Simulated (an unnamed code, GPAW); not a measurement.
# BaSiO3 (P2_12_12_1): the host for defect calculations, part 2 of 3

Aim: the runs on the perfect crystal BaSiO3 (P2_12_12_1) that a defect calculation needs first.

unnamed code; plane-wave PAW DFT, PBEsol; relaxation of the host's cell and atoms (the session's first sound run).

So far: Starting point; Host cell relaxation. The relaxed cell has a, b, c = 4.552, 5.572, 12.452 Å (conventional setting).

## Step 3: Dielectric tensors of the host

The response to a uniform electric field gives the electronic dielectric tensor.

This step: plane-wave PAW DFPT, PBEsol; dielectric tensors, Born charges and zone-centre modes of the host (unnamed code).

eps/input.yaml reads:

```yaml
crystal:
  lattice:
    - [4.5515097432, 0.0, 0.0]
    - [0.0, 5.5721407016, 0.0]
    - [0.0, 0.0, 12.4517300859]
  atoms:
    - { symbol: Ba, position: [0.7288132793, 0.8152357096, 0.8583774051] }
    - { symbol: Ba, position: [0.2288132793, 0.6847642904, 0.1416225949] }
    - { symbol: Ba, position: [0.2711867207, 0.3152357096, 0.6416225949] }
    - { symbol: Ba, position: [0.7711867207, 0.1847642904, 0.3583774051] }
    - { symbol: Si, position: [0.1764587755, 0.3032363167, 0.9264083167] }
    - { symbol: Si, position: [0.6764587755, 0.1967636833, 0.0735916833] }
    - { symbol: Si, position: [0.8235412245, 0.8032363167, 0.5735916833] }
    - { symbol: Si, position: [0.3235412245, 0.6967636833, 0.4264083167] }
    - { symbol: O, position: [0.2407885623, 0.5839939928, 0.9066210157] }
    - { symbol: O, position: [0.7407885623, 0.9160060072, 0.0933789843] }
    - { symbol: O, position: [0.7592114377, 0.0839939928, 0.5933789843] }
    - { symbol: O, position: [0.2592114377, 0.4160060072, 0.4066210157] }
    - { symbol: O, position: [0.2459059876, 0.1174763929, 0.8309628634] }
    - { symbol: O, position: [0.7459059876, 0.3825236071, 0.1690371366] }
    - { symbol: O, position: [0.7540940124, 0.6174763929, 0.6690371366] }
    - { symbol: O, position: [0.2540940124, 0.8825236071, 0.3309628634] }
    - { symbol: O, position: [0.68253839, 0.7189989929, 0.4550938019] }
    - { symbol: O, position: [0.18253839, 0.7810010071, 0.5449061981] }
    - { symbol: O, position: [0.31746161, 0.2189989929, 0.0449061981] }
    - { symbol: O, position: [0.81746161, 0.2810010071, 0.9550938019] }
basis:
  ecutwfc: 420
hamiltonian:
  xc: pbesol
kpoints:
  mp_grid: { grid: [5, 5, 2] }
scf:
  occupations: { method: fixed }
  max_iter: 100
phonons:
  method: dfpt
  dielectric: true
  rigid_motions: translations
```

Command:

```bash
dft run input.yaml --threads 8 --pin off --max-ram 14131MiB --backend cpu --events-out ev --progress --plain --runs-dir out
```

Numbers of over 12 decimals in the logs are rounded to 6 here.

The program printed:

```text
[...]
Crystal: 20 atoms, lattice volume = 315.796 Å³
Basis set: ecut = 420 eV, 6133 PW (Γ), exchange–correlation on 64×80×180 points (8 copies of the dense FFT grid, shifted against one another)
Bands: 84, of which v1, the nominal top of the filled ones, is band 64 counted from 1 (63 counted from 0)
Symmetry: 4 space group operations
k-points: 26 of 50 (irreducible under 1 space group operation, time reversal used)
[...]
SCF iter   1: F=—  HF=-32696.795982 eV  |F-HF|=—  |Δ(HF+E_count)|=         —  Δρ=1.14e-2  dr2=3.34e-1  ethr=1.77e-3  ⟨swp⟩=5.0  Hψ=8665  notcnv=0  defer=424
[...]
SCF iter  11: F=-32696.706914 eV  HF=-32696.706914 eV  |F-HF|=3.64e-12  |Δ(HF+E_count)|=  3.13e-10  Δρ=3.09e-8  dr2=5.41e-12  ethr=1.00e-12  ⟨swp⟩=19.3  Hψ=18107  notcnv=0
SCF 1 converged in 11 iterations: F = -32696.706914 eV  dr2 = 5.41e-12
[...]
NSCF: frozen V_eff on 6 k-points
[...]
DFPT response loops at q = (0, 0, 0) (fractional): preconditioner auto → Resta (q_TF=auto, 2.347 Å⁻¹)  ε∞=3.6 (no band partly filled); β = 1.00, the filter's whole step (`scf.mixing.beta` (0.50) is not read by the response loops at its default; [...]
DFPT response loops at Γ: preconditioner auto → Resta (q_TF=auto, 2.347 Å⁻¹)  ε∞=3.6 (no band partly filled); β = 1.00, the filter's whole step (`scf.mixing.beta` (0.50) is not read by the response loops at its default; [...]
── the response to a field inside a basis, on 6×6×2 k-points: an SCF that follows is theirs, and a resumed run solves both again ──
Bands: 65, of which v1, the nominal top of the filled ones, is band 64 counted from 1 (63 counted from 0)
k-points: 9 of 72 (time reversal used)
[...]
Eigensolver: Dense (9 Hₖ)
SCF iter   1: F=—  HF=-32696.271147 eV  |F-HF|=—  |Δ(HF+E_count)|=         —  Δρ=4.08e-4  dr2=1.83e-4  ethr=1.00e-1
[...]
SCF iter   5: F=-32696.271165 eV  HF=-32696.271165 eV  |F-HF|=5.15e-9  |Δ(HF+E_count)|=   1.53e-7  Δρ=4.55e-6  dr2=7.32e-8  ethr=3.36e-10
SCF 1 converged in 5 iterations: F = -32696.271165 eV  dr2 = 7.32e-8
[...]
SCF converged after 11 iterations
Free energy (F): -32696.706914 eV
[...]
Internal energy: -32696.706914 eV  (E = F + TS)
E sigma→0 (E₀):  -32696.706914 eV
Fermi energy:    5.621663 eV
[...]
--- Band table (eV; the first three rows and the last of 26) ---
[...]
[... further k-points left out ...]
--- Phonons (Γ-DFPT): 15 representative perturbations + reference (Σ response iterations 88) ---
  k mesh reduced under 1 symmetry operation, with k and −k counted as one. Each operation leaves every solved perturbation unchanged. A smaller set is not considered because the run solves the response to a homogeneous field
  ASR residual: 1.387e-4 → 0.000e0 eV/Å²; symmetrization residual: 2.271e-6 eV/Å²
  ASR residual per site (eV/Å²): 4.53e-6 4.53e-6 4.53e-6 4.53e-6 1.39e-4 1.39e-4 1.39e-4 1.39e-4 2.48e-5 2.48e-5 2.48e-5 2.48e-5 1.57e-5 1.57e-5 1.57e-5 1.57e-5 4.38e-5 4.38e-5 4.38e-5 4.38e-5
  Γ frequencies (cm⁻¹): 0.00 0.00 0.00 42.47 49.12 55.08 64.17 69.33 72.85 82.73 82.83 103.24 105.36 113.98 118.91 128.50 131.88 141.74 147.90 151.59 172.76 181.31 184.92 193.68 220.84 245.10 246.11 253.94 294.64 300.94 339.72 340.48 376.28 378.32 388.60 [...]
  ε∞ (high-frequency dielectric tensor):
        3.071523    -0.000000    -0.000000
       -0.000000     3.051974     0.000000
       -0.000000     0.000000     3.064406
  ε⁰ (static dielectric tensor: ions relaxed, cell fixed):
       11.613732    -0.000000     0.000000
       -0.000000    10.976297     0.000000
        0.000000     0.000000    14.990962
  ε⁰ − ε∞ (ionic part):
        8.542209    -0.000000     0.000000
       -0.000000     7.924322     0.000000
        0.000000     0.000000    11.926555
  softest optical mode at Γ: 42.47 cm⁻¹; the repairs (sum rule, projections) moved no ω² at Γ by more than (1.98 cm⁻¹)²
  Born effective charges Z* (e; rows j = field, columns β = displacement):
    site 0:
         2.81389    0.00442    0.00444
         0.00617    2.62816    0.11659
        -0.02549    0.18096    2.64590
    site 1:
         2.81389   -0.00442   -0.00444
        -0.00617    2.62816    0.11659
         0.02549    0.18096    2.64590
    site 2:
         2.81389   -0.00442    0.00444
        -0.00617    2.62816   -0.11659
        -0.02549   -0.18096    2.64590
    site 3:
         2.81389    0.00442   -0.00444
         0.00617    2.62816   -0.11659
         0.02549   -0.18096    2.64590
    site 4:
         3.00370    0.00417    0.10581
         0.17347    2.96667    0.02422
        -0.25608    0.19207    2.91884
    site 5:
         3.00370   -0.00417   -0.10581
        -0.17347    2.96667    0.02422
         0.25608    0.19207    2.91884
    site 6:
         3.00370   -0.00417    0.10581
        -0.17347    2.96667   -0.02422
        -0.25608   -0.19207    2.91884
    site 7:
         3.00370    0.00417   -0.10581
         0.17347    2.96667   -0.02422
         0.25608   -0.19207    2.91884
    site 8:
        -1.87265   -0.14092   -0.00102
        -0.18902   -2.27890    0.14667
         0.07375    0.15865   -1.54590
    site 9:
        -1.87265    0.14092    0.00102
         0.18902   -2.27890    0.14667
        -0.07375    0.15865   -1.54590
    site 10:
        -1.87265    0.14092   -0.00102
[...]
site 11:
[...]
site 12:
[...]
site 13:
[...]
site 14:
[...]
site 15:
[...]
site 16:
[...]
site 17:
[...]
site 18:
[...]
site 19:
[...]
Z* charge neutrality: 1.301e-2 e pre-enforcement
  solved inside a basis spanned on kpoints, on 6×6×2 k-points, taken by the longest dipole's decay: ε∞ is read to err by 2.0e-2, Z* by 6.4e-2 e (field_mesh: kpoints solves on kpoints); Z* is corrected for what the basis lacks
  optical modes at Γ without the LO–TO term, one row a degenerate level:
      ω (cm⁻¹)  modes    IR ((D/Å)²/amu)
[...]
optical modes at Γ + LO–TO along q̂ = [1.0000, 0.0000, 0.0000]:
      ω (cm⁻¹)  modes    IR ((D/Å)²/amu)
[...]
optical modes at Γ + LO–TO along q̂ = [0.0000, 1.0000, 0.0000]:
      ω (cm⁻¹)  modes    IR ((D/Å)²/amu)
[...]
optical modes at Γ + LO–TO along q̂ = [0.0000, 0.0000, 1.0000]:
      ω (cm⁻¹)  modes    IR ((D/Å)²/amu)
[...]
854.45      1             0.0000
        854.53      1            43.3806
        872.68      1             2.2031
        875.04      1             5.9621
        936.38      1             0.0000
        939.32      1             3.7509
        962.18      1            59.1152
        963.35      1             7.3639
        975.76      1             0.0000
        993.55      1             0.1067
       1006.58      1             9.0440
       1022.11      1            58.4159
```

It took 6.8 min on 8 threads of Arm Neoverse V2, shared host; peak memory 7.7 GiB.

In the SCF lines HF is the Harris–Foulkes energy and dr2 the Hartree energy of the density residual, in eV; the loop may stop once dr2 is under the threshold and the program's other checks hold. Hψ counts applications of the Hamiltonian.

Electronic dielectric tensor:

```
3.07 0.00 0.00
0.00 3.05 0.00
0.00 0.00 3.06
```

Static dielectric tensor:

```
11.61  0.00  0.00
 0.00 10.98  0.00
 0.00  0.00 14.99
```

The principal values of the electronic dielectric tensor are 3.05, 3.06 and 3.07. The principal values of the static dielectric tensor are 10.98, 11.61 and 14.99.

## Step 4: Defect free supercell on its symmetric sites

This cell, the one that will hold the defects, is built from the relaxed host. It is run at the k-points of the defect runs; forces that show here come from the change of settings, chiefly the coarser sampling.

This step: plane-wave PAW DFT, PBEsol; single point of the defect-free supercell (unnamed code).

System of this step: BaSiO3. The structure is orthorhombic, space group P2_12_12_1 (No. 19). The conventional cell has a = 4.552 Å, b = 5.572 Å, c = 12.452 Å, α = 90.00°, β = 90.00°, γ = 90.00°. Nearest to Ba lie 8 O at 2.60 to 3.24 Å. Si has 4 O at 1.61 to 1.68 Å nearest. Nearest to O lie 1 Si at 1.61 Å and 3 Ba at 2.64 to 2.98 Å. O has 1 Si at 1.61 Å and 3 Ba at 2.60 to 2.91 Å nearest. Nearest to O lie 3 Si at 1.68 to 2.94 Å and 2 Ba at 2.89 to 3.24 Å. Farther neighbours and most contacts between anions are not listed.

pristine.point/input.yaml reads:

```yaml
crystal:
  lattice:
    - [4.5515097432, 5.5721407016, 0.0]
    - [-4.5515097432, 5.5721407016, 0.0]
    - [0.0, 0.0, 12.4517300859]
  atoms:
    - { symbol: Ba, position: [0.2720244944, 0.5432112151, 0.8583774051] }
    - { symbol: Ba, position: [0.7720244944, 0.0432112151, 0.8583774051] }
    - { symbol: Ba, position: [0.4567887849, 0.2279755056, 0.1416225949] }
    - { symbol: Ba, position: [0.9567887849, 0.7279755056, 0.1416225949] }
    - { symbol: Ba, position: [0.2932112151, 0.0220244944, 0.6416225949] }
    - { symbol: Ba, position: [0.7932112151, 0.5220244944, 0.6416225949] }
    - { symbol: Ba, position: [0.4779755056, 0.7067887849, 0.3583774051] }
    - { symbol: Ba, position: [0.9779755056, 0.2067887849, 0.3583774051] }
    - { symbol: Si, position: [0.2398475461, 0.0633887706, 0.9264083167] }
    - { symbol: Si, position: [0.7398475461, 0.5633887706, 0.9264083167] }
    - { symbol: Si, position: [0.4366112294, 0.7601524539, 0.0735916833] }
    - { symbol: Si, position: [0.9366112294, 0.2601524539, 0.0735916833] }
    - { symbol: Si, position: [0.3133887706, 0.4898475461, 0.5735916833] }
    - { symbol: Si, position: [0.8133887706, 0.9898475461, 0.5735916833] }
    - { symbol: Si, position: [0.0101524539, 0.6866112294, 0.4264083167] }
    - { symbol: Si, position: [0.5101524539, 0.1866112294, 0.4264083167] }
    - { symbol: O, position: [0.4123912776, 0.1716027152, 0.9066210157] }
    - { symbol: O, position: [0.9123912776, 0.6716027152, 0.9066210157] }
    - { symbol: O, position: [0.3283972848, 0.5876087224, 0.0933789843] }
    - { symbol: O, position: [0.8283972848, 0.0876087224, 0.0933789843] }
    - { symbol: O, position: [0.4216027152, 0.6623912776, 0.5933789843] }
    - { symbol: O, position: [0.9216027152, 0.1623912776, 0.5933789843] }
    - { symbol: O, position: [0.3376087224, 0.0783972848, 0.4066210157] }
    - { symbol: O, position: [0.8376087224, 0.5783972848, 0.4066210157] }
    - { symbol: O, position: [0.1816911903, 0.9357852027, 0.8309628634] }
    - { symbol: O, position: [0.6816911903, 0.4357852027, 0.8309628634] }
    - { symbol: O, position: [0.0642147973, 0.3183088097, 0.1690371366] }
    - { symbol: O, position: [0.5642147973, 0.8183088097, 0.1690371366] }
    - { symbol: O, position: [0.1857852027, 0.4316911903, 0.6690371366] }
    - { symbol: O, position: [0.6857852027, 0.9316911903, 0.6690371366] }
    - { symbol: O, position: [0.0683088097, 0.8142147973, 0.3309628634] }
    - { symbol: O, position: [0.5683088097, 0.3142147973, 0.3309628634] }
    - { symbol: O, position: [0.2007686914, 0.5182303015, 0.4550938019] }
    - { symbol: O, position: [0.7007686914, 0.0182303015, 0.4550938019] }
    - { symbol: O, position: [0.4817696985, 0.2992313086, 0.5449061981] }
    - { symbol: O, position: [0.9817696985, 0.7992313086, 0.5449061981] }
    - { symbol: O, position: [0.2682303015, 0.9507686914, 0.0449061981] }
    - { symbol: O, position: [0.7682303015, 0.4507686914, 0.0449061981] }
    - { symbol: O, position: [0.0492313086, 0.2317696985, 0.9550938019] }
    - { symbol: O, position: [0.5492313086, 0.7317696985, 0.9550938019] }
basis:
  ecutwfc: 420
  xc_grid: 2
hamiltonian:
  xc: pbesol
kpoints:
  mp_grid: { grid: [1, 1, 1] }
scf:
  occupations: { method: fermi_dirac, width: 0.01 }
  max_iter: 80
output:
  forces: true
```

The program printed:

```text
[...]
Crystal: 40 atoms, lattice volume = 631.593 Å³
Basis set: ecut = 420 eV, 12277 PW (Γ), exchange–correlation on 100×100×180 points (8 copies of the dense FFT grid, shifted against one another)
Bands: 168, of which v1, the nominal top of the filled ones, is band 128 counted from 1 (127 counted from 0)
Symmetry: 8 space group operations
[...]
k-points: 1
[...]
SCF iter   1: F=—  HF=-65393.203973 eV  |F-HF|=—  |Δ(HF+E_count)|=         —  Δρ=1.14e-2  dr2=6.46e-1  ethr=1.77e-3  ⟨swp⟩=7.0  Hψ=796  notcnv=0  defer=19
[...]
SCF iter   8: F=-65393.035621 eV  HF=-65393.035621 eV  |F-HF|=1.04e-7  |Δ(HF+E_count)|=   1.09e-7  Δρ=3.08e-6  dr2=7.05e-8  ethr=2.47e-10  ⟨swp⟩=4.0  Hψ=470  notcnv=0
SCF 1 converged in 8 iterations: F = -65393.035621 eV  dr2 = 7.05e-8
[...]
SCF converged after 8 iterations
Free energy (F): -65393.035621 eV
[...]
Internal energy: -65393.035621 eV  (E = F + TS)
E sigma→0 (E₀):  -65393.035621 eV
Fermi energy:    7.924653 eV
[...]
--- Forces (eV/Å), atoms counted from 1 ---
  atom   1  Ba     0.09199262     0.01921856    -0.05385918
  atom   2  Ba     0.09199262     0.01921856    -0.05385918
  atom   3  Ba     0.09199262    -0.01921856     0.05385918
  atom   4  Ba     0.09199262    -0.01921856     0.05385918
  atom   5  Ba    -0.09199262     0.01921856     0.05385918
  atom   6  Ba    -0.09199262     0.01921856     0.05385918
  atom   7  Ba    -0.09199262    -0.01921856    -0.05385918
  atom   8  Ba    -0.09199262    -0.01921856    -0.05385918
  atom   9  Si     0.07560697    -0.04956876    -0.07804634
  atom  10  Si     0.07560697    -0.04956876    -0.07804634
  atom  11  Si     0.07560697     0.04956876     0.07804634
  atom  12  Si     0.07560697     0.04956876     0.07804634
  atom  13  Si    -0.07560697    -0.04956876     0.07804634
  atom  14  Si    -0.07560697    -0.04956876     0.07804634
  atom  15  Si    -0.07560697     0.04956876    -0.07804634
  atom  16  Si    -0.07560697     0.04956876    -0.07804634
  atom  17  O     -0.03002906    -0.01611406     0.03986486
  atom  18  O     -0.03002906    -0.01611406     0.03986486
  atom  19  O     -0.03002906     0.01611406    -0.03986486
  atom  20  O     -0.03002906     0.01611406    -0.03986486
  atom  21  O      0.03002906    -0.01611406    -0.03986486
  atom  22  O      0.03002906    -0.01611406    -0.03986486
  atom  23  O      0.03002906     0.01611406     0.03986486
  atom  24  O      0.03002906     0.01611406     0.03986486
  atom  25  O     -0.04745219     0.06928809     0.04847749
  atom  26  O     -0.04745219     0.06928809     0.04847749
  atom  27  O     -0.04745219    -0.06928809    -0.04847749
  atom  28  O     -0.04745219    -0.06928809    -0.04847749
  atom  29  O      0.04745219     0.06928809    -0.04847749
  atom  30  O      0.04745219     0.06928809    -0.04847749
  atom  31  O      0.04745219    -0.06928809     0.04847749
  atom  32  O      0.04745219    -0.06928809     0.04847749
  atom  33  O      0.09099065     0.05223645    -0.00687104
  atom  34  O      0.09099065     0.05223645    -0.00687104
  atom  35  O      0.09099065    -0.05223645     0.00687104
  atom  36  O      0.09099065    -0.05223645     0.00687104
  atom  37  O     -0.09099065     0.05223645     0.00687104
  atom  38  O     -0.09099065     0.05223645     0.00687104
  atom  39  O     -0.09099065    -0.05223645    -0.00687104
  atom  40  O     -0.09099065    -0.05223645    -0.00687104
  max |Σ_I F_I| component: 2.78e-17 eV/Å
```

Elapsed: 1.4 s, on 8 threads; peak memory 0.69 GiB.

Force (size) by element, in eV/Å:

```
element  atoms   mean  spread (r.m.s.)  least  largest
     Ba      8  0.108            0.000  0.108    0.108
     Si      8  0.119            0.000  0.119    0.119
      O     24  0.085            0.023  0.052    0.105
```

The atoms with the largest values:

```
atom         x, y, z (Å)           force (eV/Å)
Si10   0.80, 7.26, 11.54  0.076, -0.050, -0.078
 Si9   0.80, 1.69, 11.54  0.076, -0.050, -0.078
Si13   -0.80, 4.48, 7.14  -0.076, -0.050, 0.078
Si16    1.47, 3.88, 5.31  -0.076, 0.050, -0.078
Si14  -0.80, 10.05, 7.14  -0.076, -0.050, 0.078
Si11   -1.47, 6.67, 0.92    0.076, 0.050, 0.078
Si15   -3.08, 3.88, 5.31  -0.076, 0.050, -0.078
Si12    3.08, 6.67, 0.92    0.076, 0.050, 0.078
```

The largest force, 0.12 eV/Å, shows that the atoms would still move at this level, mesh and basis.

(Continued in part 3 of 3.)

[Logs are printed without paths, hosts, clocks, repeated set-up lines and the standing remarks that a program may print on its own settings, such as how far it seeks lower states.]

[Hosts, paths, dates, database ids (printed as entryN), source tags and the programs' standing remarks are cut or masked in the printed files.]

[Runs of the host that timed out are not shown.]

[For some hosts the program warned that the k-mesh of the response run may be too coarse for force constants and the static dielectric constant; such warnings are not always shown.]
